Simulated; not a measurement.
# The substitutional impurity Zn_Si in SiO2 (P3_121) at charge −1

Aim: the structure, spin and electronic states of Zn_Si in SiO2 (P3_121) with charge −1. The model is a cell of 72 host atoms with 1 Si taken out and 1 Zn put in.

Method: plane-wave PAW DFT, r2SCAN; relaxation and single points of a defect supercell at fixed charge in a uniform background.

## 1. The structure

The cell holds 72 atoms: 23 Si, 48 O and 1 Zn. Cell: a = 9.842 Å, b = 9.842 Å, c = 10.833 Å, α = 90.0°, β = 90.0°, γ = 120.0°. It derives from SiO2 (space group P3_121). Nearest the centre at fractional (0.266, 0.266, 0.500): Zn10 at 0.00 Å, O9 at 1.61 Å, O14 at 1.61 Å, O16 at 1.62 Å, O4 at 1.62 Å, Si30 at 3.06 Å, Si38 at 3.06 Å, Si12 at 3.06 Å. The cell carries charge −1.

As a file:

```xyz
72
Lattice="9.8422 0.0000 0.0000 -4.9211 8.5236 0.0000 0.0000 0.0000 10.8331" Properties=species:S:1:pos:R:3 pbc="T T T"
Si    1.3066    2.2631    0.0000
Si   -1.1539    1.9987    3.6110
Si    2.3079    0.0000    1.8055
O     0.3072    1.7610    4.2497
O     0.7818    3.6474    0.6387
O    -1.0891    3.1152    2.4442
O     1.3715    1.1466    1.1668
O     3.2424    0.6144    2.9723
O     2.7678    2.5008    4.7778
Zn    1.3066    2.2631    5.4165
Si   -1.1539    1.9987    9.0276
Si    2.3079    0.0000    7.2220
O     0.3072    1.7610    9.6663
O     0.7818    3.6474    6.0552
O    -1.0891    3.1152    7.8608
O     1.3715    1.1466    6.5833
O     3.2424    0.6144    8.3889
O     2.7678    2.5008   10.1944
Si   -1.1539    6.5249    0.0000
Si   -3.6145    6.2605    3.6110
Si   -0.1527    4.2618    1.8055
O    -2.1533    6.0228    4.2497
O    -1.6787    7.9092    0.6387
O    -3.5496    7.3770    2.4442
O    -1.0891    5.4084    1.1668
O     0.7818    4.8762    2.9723
O     0.3072    6.7626    4.7778
Si   -1.1539    6.5249    5.4165
Si   -3.6145    6.2605    9.0276
Si   -0.1527    4.2618    7.2220
O    -2.1533    6.0228    9.6663
O    -1.6787    7.9092    6.0552
O    -3.5496    7.3770    7.8608
O    -1.0891    5.4084    6.5833
O     0.7818    4.8762    8.3889
O     0.3072    6.7626   10.1944
Si    6.2277    2.2631    0.0000
Si    3.7672    1.9987    3.6110
Si    7.2290    0.0000    1.8055
O     5.2283    1.7610    4.2497
O     5.7029    3.6474    0.6387
O     3.8320    3.1152    2.4442
O     6.2926    1.1466    1.1668
O     8.1635    0.6144    2.9723
O     7.6889    2.5008    4.7778
Si    6.2277    2.2631    5.4165
Si    3.7672    1.9987    9.0276
Si    7.2290    0.0000    7.2220
O     5.2283    1.7610    9.6663
O     5.7029    3.6474    6.0552
O     3.8320    3.1152    7.8608
O     6.2926    1.1466    6.5833
O     8.1635    0.6144    8.3889
O     7.6889    2.5008   10.1944
Si    3.7672    6.5249    0.0000
Si    1.3066    6.2605    3.6110
Si    4.7684    4.2618    1.8055
O     2.7678    6.0228    4.2497
O     3.2424    7.9092    0.6387
O     1.3715    7.3770    2.4442
O     3.8320    5.4084    1.1668
O     5.7029    4.8762    2.9723
O     5.2283    6.7626    4.7778
Si    3.7672    6.5249    5.4165
Si    1.3066    6.2605    9.0276
Si    4.7684    4.2618    7.2220
O     2.7678    6.0228    9.6663
O     3.2424    7.9092    6.0552
O     1.3715    7.3770    7.8608
O     3.8320    5.4084    6.5833
O     5.7029    4.8762    8.3889
O     5.2283    6.7626   10.1944
```

The host's dielectric constants go in as inputs: (2.49, 2.49, 2.52) for the electrons alone, (4.64, 4.64, 4.86) with the ions, computed on the host (DFPT, PBEsol, on the r2SCAN cell), and a cell off the functional's own equilibrium shifts the ionic part.

The cell's shortest repeat is 9.8 Å.

The total moment is held at 1 μB.

## 2. Relaxing the atoms, r2SCAN

Each atom starts 0.05 Å or so off its site in a random direction: a symmetric start keeps its symmetry, and would miss off-centre moves and Jahn–Teller distortions. Forces are taken at one point at (¼, ¼, ¼). The cell holds 1 electron more than the neutral one, with a uniform background that keeps it neutral on the whole. The electron count is odd, so at least one spin is unpaired; this run locks the moment at 1 μB.

Input file qm1_M1.relax/input.yaml:

```yaml
crystal:
  lattice:
    - [4.92110207, 0.0, 0.0]
    - [-2.46055103, 4.2617994, 0.0]
    - [0.0, 0.0, 5.41653476]
  atoms:
    - { symbol: Si, position: [0.53102872, 0.53102872, 0.0] }
    - { symbol: Si, position: [0.0, 0.46897128, 0.66666667] }
    - { symbol: Si, position: [0.46897128, 0.0, 0.33333333] }
    - { symbol: O, position: [0.26903805, 0.413213, 0.78458424] }
    - { symbol: O, position: [0.586787, 0.85582505, 0.11791757] }
    - { symbol: O, position: [0.14417495, 0.73096195, 0.4512509] }
    - { symbol: O, position: [0.413213, 0.26903805, 0.21541576] }
    - { symbol: O, position: [0.73096195, 0.14417495, 0.5487491] }
    - { symbol: O, position: [0.85582505, 0.586787, 0.88208243] }
  supercell: [2, 2, 2]
  defects: [{ substitution: { at: 9, symbol: Zn } }]
total_charge: -1
basis:
  ecutwfc: 500
  xc_grid: 2
hamiltonian:
  xc: r2scan
  pseudopotentials: { kind: paw, paw: { folder: soft_1 } }
kpoints:
  mp_grid: { grid: [1, 1, 1], shift: [0.25, 0.25, 0.25] }
magnetization:
  spin_polarized: true
  initial_magnetization: 1
  spin_locking: { lock_magnetization: hard }
scf:
  occupations: { method: fixed }
  max_iter: 100
output:
  forces: true
  charged_corrections: { epsilon: [2.49, 2.49, 2.52], static_epsilon: [4.64, 4.64, 4.86] }
relax:
  f_tol: 0.02
  max_steps: 80
  random_displacement: { amplitude: 0.05, seed: 6928 }
checkpoint:
  write: "../qm1_M1.relax.run"
  compress: false
  write_wavefunctions: true
  write_every: 100000
```

Started as:

```console
> dft run input.yaml --threads 4 --pin off --max-ram 15073MiB --backend cpu --events-out ev --progress --plain --runs-dir out
```

Numbers of over 12 decimals in the logs are rounded to 6 here.

The program printed:

```text
[... repeated set-up lines and file paths are left out, and long positions are rounded to six places ...]
Warning: This run holds its total moment fixed (magnetization.spin_locking.lock_magnetization: hard) and mixes its density by anderson or broyden (scf.mixing.algorithm, typed or taken by auto). [...]
Engine: dft, x86_64-unknown-linux-gnu
Pseudopotentials: kind: paw
Pseudopotential: Si, paw, valence charge 4, recommended cutoff 500 eV (meta_gga), soft_1/Si.paw
Pseudopotential: O, paw, valence charge 6, recommended cutoff 500 eV (meta_gga), soft_1/O.paw
Pseudopotential: Zn, paw, valence charge 12, recommended cutoff 500 eV (meta_gga), soft_1/Zn.paw
Functional definition: r2SCAN
  parameter k0 = 0.174
  parameter k1 = 0.065
  parameter a1 = 4.9479
  exchange = r2scan_x(k0 = k0, k1 = k1, a1 = a1)
  correlation = r2scan_c
Crystal: 72 atoms, lattice volume = 908.797 Å³
Basis set: ecut = 500 eV, 23025 PW (Γ), exchange–correlation on 144×144×160 points (8 copies of the dense FFT grid, shifted against one another)
Bands: 269, of which v1, the nominal top of the filled ones, is band 197 counted from 1 (196 counted from 0)
Symmetry: 1 space group operations
k-points: 1
Non-local potential: Si, projectors of the file, l = 0: 2, l = 1: 2, l = 2: 1
Non-local potential: O, projectors of the file, l = 0: 2, l = 1: 2, l = 2: 1
Non-local potential: Zn, projectors of the file, l = 0: 2, l = 1: 2, l = 2: 3, l = 3: 1
PAW form: soft (Blöchl's): semilocal exchange-correlation on the pseudo side does not see the compensation charge
PAW frozen core: Si, regenerated for the run's functional (the file was generated under x = pbe(κ = 0.804, μ = 0.219515), c = pbe(β = 0.066725))
PAW frozen core: O, regenerated for the run's functional (the file was generated under x = pbe(κ = 0.804, μ = 0.219515), c = pbe(β = 0.066725))
PAW frozen core: Zn, regenerated for the run's functional (the file was generated under x = pbe(κ = 0.804, μ = 0.219515), c = pbe(β = 0.066725))
PAW one-centre angular grid: Si, 302 points (default); XC on 160 Gauss nodes
PAW one-centre angular grid: O, 302 points (default); XC on 160 Gauss nodes
PAW one-centre angular grid: Zn, 590 points (default); XC on 160 Gauss nodes
Initial density: superposition of atomic densities (chi_scale 0.1, normalization cell, long waves kept (reshape's long-wave potential 0.42 eV rms))
Starting moments: Σ|m| = 1 μB on 72 of 72 sites
Initial wavefunctions: pseudopotential atomic-orbital guess
Functional: x = r2scan, c = r2scan; τ floored in thin density (d = 2e-4 eV/Å³)
SCF iter   1: F=—  HF=-45419.791040 eV  |F-HF|=—  |Δ(HF+E_count)|=         —  Δρ=6.47e-2 (↑6.46e-2 ↓6.47e-2)  dr2=1.51e2  dr2_τ=3.91e0  dr2_m=2.23e-1  M=1.000 μB ∫|m|=1.033 μB  β_m=1.20  ethr=3.10e-3  ⟨swp⟩=5.0  Hψ=1952  notcnv=0  defer=138
preconditioner: auto → Resta (q_TF=auto, 2.373 Å⁻¹)  ε∞=2.6  [insulator: Δε(μ)=0.078 eV  Ē_g=19.144 eV  n_scr=212 (ndim 8)  ℏωp=24.4 eV  f_vac=0.006  ε∞_Penn≈2.6]
spin=Collinear: Resta preconditioning applied to the charge; magnetization (m = ρ↑ − ρ↓) channel mixes plain (no charge-response kernel on spin).
SCF iter   2: F=—  HF=-45391.428629 eV  |F-HF|=—  |Δ(HF+E_count)|=    2.84e1  Δρ=3.35e-2 (↑3.22e-2 ↓3.35e-2)  dr2=3.57e1  dr2_τ=4.34e-1  dr2_m=6.35e-1  M=1.000 μB ∫|m|=1.253 μB  β_m=1.20  ethr=3.10e-3  ⟨swp⟩=3.5  Hψ=963  notcnv=0  defer=139  κ⁻¹=1.0e0(r=1)
SCF iter   3: F=—  HF=-45388.553854 eV  |F-HF|=—  |Δ(HF+E_count)|=    2.87e0  Δρ=1.78e-2 (↑1.78e-2 ↓1.73e-2)  dr2=5.89e0  dr2_τ=1.16e-1  dr2_m=2.87e-1  M=1.000 μB ∫|m|=1.240 μB  β_m=1.20  ethr=3.10e-3  ⟨swp⟩=3.0  Hψ=926  notcnv=0  defer=140  κ⁻¹=1.3e-1(r=2)
SCF iter   4: F=—  HF=-45389.733285 eV  |F-HF|=—  |Δ(HF+E_count)|=    1.18e0  Δρ=1.18e-2 (↑1.15e-2 ↓1.18e-2)  dr2=2.21e0  dr2_τ=4.80e-2  dr2_m=2.01e-2  M=1.000 μB ∫|m|=1.122 μB  β_m=1.20  ethr=1.50e-3  ⟨swp⟩=2.0  Hψ=559  notcnv=0  defer=140  κ⁻¹=1.5e-2(r=3)
SCF iter   5: F=—  HF=-45390.073208 eV  |F-HF|=—  |Δ(HF+E_count)|=   3.40e-1  Δρ=5.27e-3 (↑5.27e-3 ↓4.97e-3)  dr2=4.22e-1  dr2_τ=1.10e-2  dr2_m=1.05e-2  M=1.000 μB ∫|m|=1.119 μB  β_m=1.20  ethr=5.61e-4  ⟨swp⟩=3.0  Hψ=661  notcnv=0  defer=141  κ⁻¹=6.0e-3(r=4)
SCF iter   6: F=—  HF=-45390.238937 eV  |F-HF|=—  |Δ(HF+E_count)|=   1.66e-1  Δρ=1.72e-3 (↑1.14e-3 ↓1.72e-3)  dr2=4.88e-2  dr2_τ=9.26e-4  dr2_m=2.32e-3  M=1.000 μB ∫|m|=1.108 μB  β_m=1.20  ethr=1.07e-4  ⟨swp⟩=3.0  Hψ=815  notcnv=0  defer=141  κ⁻¹=6.9e-4(r=5)
SCF iter   7: F=—  HF=-45390.244587 eV  |F-HF|=—  |Δ(HF+E_count)|=   5.65e-3  Δρ=9.08e-4 (↑9.08e-4 ↓8.27e-4)  dr2=1.83e-2  dr2_τ=3.52e-4  dr2_m=1.91e-4  M=1.000 μB ∫|m|=1.103 μB  β_m=1.20  ethr=1.24e-5  ⟨swp⟩=2.0  Hψ=669  notcnv=0  defer=141  κ⁻¹=1.9e-4(r=6)
SCF iter   8: F=—  HF=-45390.249307 eV  |F-HF|=—  |Δ(HF+E_count)|=   4.72e-3  Δρ=5.15e-4 (↑4.83e-4 ↓5.15e-4)  dr2=5.73e-3  dr2_τ=1.16e-4  dr2_m=3.02e-5  M=1.000 μB ∫|m|=1.104 μB  β_m=1.20  ethr=4.67e-6  ⟨swp⟩=2.0  Hψ=708  notcnv=0  defer=141  κ⁻¹=3.3e-5(r=7)
SCF iter   9: F=—  HF=-45390.251990 eV  |F-HF|=—  |Δ(HF+E_count)|=   2.68e-3  Δρ=2.28e-4 (↑2.11e-4 ↓2.28e-4)  dr2=9.58e-4  dr2_τ=3.07e-5  dr2_m=5.16e-5  M=1.000 μB ∫|m|=1.104 μB  β_m=1.20  ethr=1.46e-6  ⟨swp⟩=2.0  Hψ=711  notcnv=0  defer=141  κ⁻¹=1.0e-5(r=8)
SCF iter  10: F=—  HF=-45390.252868 eV  |F-HF|=—  |Δ(HF+E_count)|=   8.78e-4  Δρ=1.48e-4 (↑1.12e-4 ↓1.48e-4)  dr2=3.53e-4  dr2_τ=3.11e-6  dr2_m=8.18e-6  M=1.000 μB ∫|m|=1.104 μB  β_m=1.20  ethr=2.44e-7  ⟨swp⟩=3.0  Hψ=717  notcnv=0  defer=141  κ⁻¹=5.6e-6(r=8)
SCF iter  11: F=—  HF=-45390.252999 eV  |F-HF|=—  |Δ(HF+E_count)|=   1.31e-4  Δρ=8.97e-5 (↑7.88e-5 ↓8.97e-5)  dr2=1.63e-4  dr2_τ=2.00e-6  dr2_m=2.83e-6  M=1.000 μB ∫|m|=1.103 μB  β_m=1.20  ethr=8.98e-8  ⟨swp⟩=2.0  Hψ=705  notcnv=0  defer=141  κ⁻¹=1.4e-5(r=8)
SCF iter  12: F=—  HF=-45390.253147 eV  |F-HF|=—  |Δ(HF+E_count)|=   1.47e-4  Δρ=2.10e-5 (↑2.07e-5 ↓2.10e-5)  dr2=1.17e-5  dr2_τ=1.67e-7  dr2_m=2.88e-7  M=1.000 μB ∫|m|=1.103 μB  β_m=1.20  ethr=4.14e-8  ⟨swp⟩=2.5  Hψ=709  notcnv=0  defer=141  κ⁻¹=7.3e-6(r=8)
SCF iter  13: F=-45390.253151 eV  HF=-45390.253149 eV  |F-HF|=2.06e-6  |Δ(HF+E_count)|=   2.11e-6  Δρ=9.91e-6 (↑9.37e-6 ↓9.91e-6)  dr2=2.02e-6  dr2_τ=4.00e-8  dr2_m=3.77e-8  M=1.000 μB ∫|m|=1.103 μB  ethr=2.54e-9  ⟨swp⟩=5.0  Hψ=1535  notcnv=0
SCF 1 converged in 13 iterations: F = -45390.253151 eV  dr2 = 2.02e-6
  greatest PAW one-centre occupation: 0.992 electrons in one spin orbital (limit 2), on the Zn atom at site 9 (counted from 0), in its partial waves of l = 2
[...]
relax step   4: F+E_penalty+E_count = -45396.39461146 eV  Δ(F+E_penalty+E_count) = -4.670e-1 eV  max|allowed force component| = 2.936e-1 eV/Å  Δτ_max = 0.1865 Å  (11 SCF iters, dr2 threshold 1.00e-4 eV, accepted)
relax step   5: F+E_penalty+E_count = -45396.38079136 eV  Δ(F+E_penalty+E_count) = +1.382e-2 eV  max|allowed force component| = 2.906e-1 eV/Å  Δτ_max = 0.1201 Å  (12 SCF iters, dr2 threshold 5.39e-6 eV, rejected (line search))
relax step   6: F+E_penalty+E_count = -45396.42441545 eV  Δ(F+E_penalty+E_count) = -2.980e-2 eV  max|allowed force component| = 3.214e-2 eV/Å  Δτ_max = 0.0433 Å  (13 SCF iters, accepted)
relax step   7: F+E_penalty+E_count = -45396.42582613 eV  Δ(F+E_penalty+E_count) = -1.411e-3 eV  max|allowed force component| = 2.227e-2 eV/Å  Δτ_max = 0.0131 Å  (10 SCF iters, accepted)
relax step   8: F+E_penalty+E_count = -45396.42596197 eV  Δ(F+E_penalty+E_count) = -1.358e-4 eV  max|allowed force component| = 2.920e-2 eV/Å  Δτ_max = 0.0110 Å  (9 SCF iters, accepted)
relax step   9: F+E_penalty+E_count = -45396.42610190 eV  Δ(F+E_penalty+E_count) = -1.399e-4 eV  max|allowed force component| = 5.310e-3 eV/Å  Δτ_max = 0.0040 Å  (8 SCF iters, dr2 threshold 4.09e-7 eV, accepted)
iter 1 solved again at ethr=8.79e-12 eV; its pass at ethr=3.10e-3 eV (dr2=3.45e-8 eV) is discarded
SCF iter   1: F=—  HF=-45396.426102 eV  |F-HF|=—  |Δ(HF+E_count)|=         —  Δρ=1.33e-6 (↑1.23e-6 ↓1.33e-6)  dr2=3.45e-8  dr2_τ=7.70e-10  dr2_m=1.02e-9  M=1.000 μB ∫|m|=1.136 μB  β_m=1.20  ethr=8.79e-12  ⟨swp⟩=1.0  Hψ=1224  notcnv=0  defer=136
SCF iter   2: F=-45396.426102 eV  HF=-45396.426102 eV  |F-HF|=1.28e-8  |Δ(HF+E_count)|=   1.01e-8  Δρ=9.11e-7 (↑8.63e-7 ↓9.11e-7)  dr2=1.96e-8  dr2_τ=3.16e-10  dr2_m=9.40e-11  M=1.000 μB ∫|m|=1.136 μB  ethr=8.77e-12  ⟨swp⟩=3.0  Hψ=1145  notcnv=0
SCF 10 converged in 2 iterations: F = -45396.426102 eV  dr2 = 1.96e-8
relax step  10: F+E_penalty+E_count = -45396.42610190 eV  Δ(F+E_penalty+E_count) = -4.293e-9 eV  max|allowed force component| = 5.305e-3 eV/Å  Δτ_max = 0.0000 Å  (2 SCF iters, accepted)
NSCF: frozen V_eff on 1 k-points
the band table was solved once a step of the walk had ended and its energy, with any forces and stress, was formed, with the checks that follow a solve (2925 applications of the Hamiltonian). They found nothing against the state; [...]
iter 1 solved again at ethr=4.99e-12 eV; its pass at ethr=3.10e-3 eV (dr2=1.96e-8 eV) is discarded
SCF iter   1: F=—  HF=-45396.426102 eV  |F-HF|=—  |Δ(HF+E_count)|=         —  Δρ=9.11e-7 (↑8.64e-7 ↓9.11e-7)  dr2=1.96e-8  dr2_τ=3.16e-10  dr2_m=9.53e-11  M=1.000 μB ∫|m|=1.136 μB  β_m=1.20  ethr=4.99e-12  ⟨swp⟩=1.0  Hψ=1498  notcnv=0
SCF iter   2: F=-45396.426102 eV  HF=-45396.426102 eV  |F-HF|=9.30e-9  |Δ(HF+E_count)|=   6.27e-9  Δρ=6.37e-7 (↑6.37e-7 ↓6.31e-7)  dr2=1.06e-8  dr2_τ=1.75e-10  dr2_m=3.99e-11  M=1.000 μB ∫|m|=1.136 μB  ethr=4.98e-12  ⟨swp⟩=2.5  Hψ=940  notcnv=0
SCF 11 converged in 2 iterations: F = -45396.426102 eV  dr2 = 1.06e-8
NSCF: frozen V_eff on 1 k-points
the band table was solved once a step of the walk had ended and its energy, with any forces and stress, was formed, with the checks that follow a solve (1869 applications of the Hamiltonian). They found nothing against the state; [...]
SCF converged after 2 iterations
Stability not checked: this state was not tested for a lower state beside it, because the mixer in use, unlike msr1, does not test its closes by its own steps (another_mixer; see scf.mixing.algorithm and scf.lower_state_search)
Magnetization: 1.0000 μB (197.0000 up, 196.0000 down)
Absolute magnetization: 1.1344 μB (∫|ρ↑−ρ↓|, with the PAW one-centre terms)
Spin contamination: 0.0035 ħ² per cell (⟨S²⟩ above its minimum at these occupations)
Per-site moments (μB) at R_I (Å): [(-4.8517039439107214e-6, 0.665252), (-0.000189363, 0.654993), (-1.814308440923547e-5, 0.663778), [... 69 left out ...]
Free energy (F): -45396.426102 eV
Harris-Foulkes:  -45396.426102 eV  (|F-HF|=9.30e-9)
Internal energy: -45396.426102 eV  (E = F + TS)
E sigma→0 (E₀):  -45396.426102 eV
Fermi energy:    2.937039 (↑ 2.774881, ↓ 2.937039) eV
--- Per-component energies (eV) ---
  E_band       = -1913.873157
  E_kinetic    = 9506.403608
  E_local      = -25744.948536  (includes V_loc(G=0)·N_el)
  E_nonlocal   = 3800.144040
  E_hartree    = 9532.809286
  E_xc         = -4745.543682
  E_vxc        = -6232.640985  (∫ρ·V_xc dr)
  E_paw        = -21798.494719  (= ΣΔE_a)
  E_vpaw       = -2698.348562  (= ΣTr[D̂ρ^β])
  E_aug_tail   = 0.013614  (compensation charges beyond the density's cutoff)
  E_vtau       = 389.884754  (kinetic-family band-sum trace: ∫τ·v_τ [+ j·A + Jᵃ·Aᵃ] dr)
  E_ewald      = -15943.335961
  E_core_change = -3.473752  (= ΣΔE_core)
  E_smearing   = -0.000000  (= −TS)
  E_closure    = 0.000000  (closes the sum)
  E_deformation_potential = -11.832405  (in the stress; not in F)
  Σ components = -45396.426102   (vs F -45396.426102, Δ=0.00e0)
--- Forces (eV/Å), atoms counted from 1 ---
  atom   1  Si     0.00092150     0.00127134    -0.00045425
  atom   2  Si    -0.00249459    -0.00031347     0.00012482
  [... 1 atom left out ...]
  atom   4  O      0.00260056     0.00224044     0.00214002
  [... 4 atoms left out ...]
  atom   9  O     -0.00529045     0.00279990     0.00367356
  atom  10  Zn     0.00122795     0.00140034    -0.00048625
  [... 1 atom left out ...]
  atom  12  Si     0.00087774    -0.00262336     0.00070259
  [... 1 atom left out ...]
  atom  14  O      0.00475488    -0.00279166    -0.00390190
  [... 1 atom left out ...]
  atom  16  O     -0.00008300     0.00300720    -0.00118904
  [... 13 atoms left out ...]
  atom  30  Si    -0.00137825     0.00078356     0.00378432
  [... 1 atom left out ...]
  atom  32  O     -0.00003559    -0.00145325     0.00025679
  [... 5 atoms left out ...]
  atom  38  Si     0.00118229    -0.00051242    -0.00286224
  [... 34 atoms left out ...]
  max |Σ_I F_I| component: 1.23e-3 eV/Å
--- Charged-cell corrections in eV (Makov–Payne, q = -1.000 e, ε = [4.640, 4.640, 4.860]) ---
  F (periodic)     = -45396.426102  (uncorrected; the corrections below are reported, never added to it)
  E_corr1          = +0.447975  (monopole, q²α_M/2ε̄L, of the cell on which ε is isotropic)
  F Makov-Payne    = -45395.978127  (F + E_corr1; no measured alignment; for a localised charge, not one spread in a band: unchecked)
  no potential alignment in this run, which stands beside a crystal: run the host's input off dft write-host-input, and read the two finished runs by dft place-levels (neither reads a slab, a wire or a sheet, whose cell leaves a vacuum)
--- Band table (eV) ---
  k-point 0 ↑: bands = ["-18.2593", "-18.1013", "-18.0748", "-18.0299", [... 261 left out ...] "14.9421", "15.0075", "15.0301", "15.0723"]
  k-point 0 ↓: bands = ["-18.2574", "-18.0994", "-18.0724", "-18.0276", [... 261 left out ...] "14.9510", "15.0181", "15.0388", "15.0827"]
--- Relaxed structure (10 steps of the walk, 9 accepted, 0 SCFs on fresh bases) ---
  F+E_penalty+E_count = -45396.42610190 eV   max|allowed force component| = 5.305e-3 eV/Å
  atoms:
    - { symbol: Si, position: [0.269011, 0.268915, -0.000367] }
    - { symbol: Si, position: [0.007432, 0.230899, 0.326719] }
    [... 1 atom left out ...]
    - { symbol: O, position: [0.147130, 0.200961, 0.361122] }
    [... 4 atoms left out ...]
    - { symbol: O, position: [0.461667, 0.284439, 0.454295] }
    - { symbol: Zn, position: [0.277737, 0.277659, 0.499614] }
    [... 1 atom left out ...]
    - { symbol: Si, position: [0.231014, 0.007375, 0.672519] }
    [... 1 atom left out ...]
    - { symbol: O, position: [0.284576, 0.461595, 0.545003] }
    [... 1 atom left out ...]
    - { symbol: O, position: [0.201020, 0.147038, 0.638085] }
    [... 13 atoms left out ...]
    - { symbol: Si, position: [0.228327, 0.512122, 0.664808] }
    [... 1 atom left out ...]
    - { symbol: O, position: [0.285390, 0.940703, 0.555890] }
    [... 5 atoms left out ...]
    - { symbol: Si, position: [0.512132, 0.228194, 0.334450] }
    [... 34 atoms left out ...]
```

Elapsed: 7.4 min, on 4 threads of Intel Xeon Platinum 8259CL at 2.50GHz (Skylake/Cascade Lake), shared host; peak memory 3.8 GiB.

Relaxation path:

```csv
step,energy less that of the first step (eV),largest force component (eV/Å)
1,0.0000,11.8580
2,-3.7427,5.5504
3,-5.6744,2.0637
4,-6.1415,0.2936
5,-6.1276,0.2906
6,-6.1713,0.0321
7,-6.1727,0.0223
8,-6.1728,0.0292
9,-6.1730,0.0053
10,-6.1730,0.0053
```

Relaxation step 5 was tried and not accepted.

The atoms that moved most (Å, from the sites as typed, ahead of the random displacement, the mean shift of all atoms taken out):

```csv
atom,dx,dy,dz,length
O9,0.378,-0.072,0.148,0.412
O14,-0.251,0.291,-0.147,0.412
O4,0.153,-0.044,-0.334,0.370
O16,-0.115,0.111,0.333,0.369
O34,-0.150,0.192,0.166,0.295
O40,0.241,-0.034,-0.167,0.295
O32,-0.140,0.113,-0.029,0.182
O45,0.168,-0.065,0.029,0.182
```

The largest force component ends at 0.0053 eV/Å, within the tolerance of 0.02 eV/Å. The energy fell by 6.17 eV, counted from the randomly displaced start.

Neighbours of Zn10 at the end:

```csv
atom,distance (Å)
O14,1.844
O9,1.844
O16,1.871
O4,1.872
Si2,3.094
Si12,3.094
Si38,3.144
Si30,3.144
```

(Continued in part 2 of 2.)

[Logs are printed without paths, hosts, clocks, repeated set-up lines and the standing remarks that a program may print on its own settings, such as how far it seeks lower states.]

[Hosts, paths, dates, database ids (printed as entryN), source tags and the programs' standing remarks are cut or masked in the printed files.]

[A defect's name tells the site on which it was built; relaxed atoms can leave that site.]

[For some hosts the program warned that the k-mesh of the response run may be too coarse for force constants and the static dielectric constant; such warnings are not shown here.]
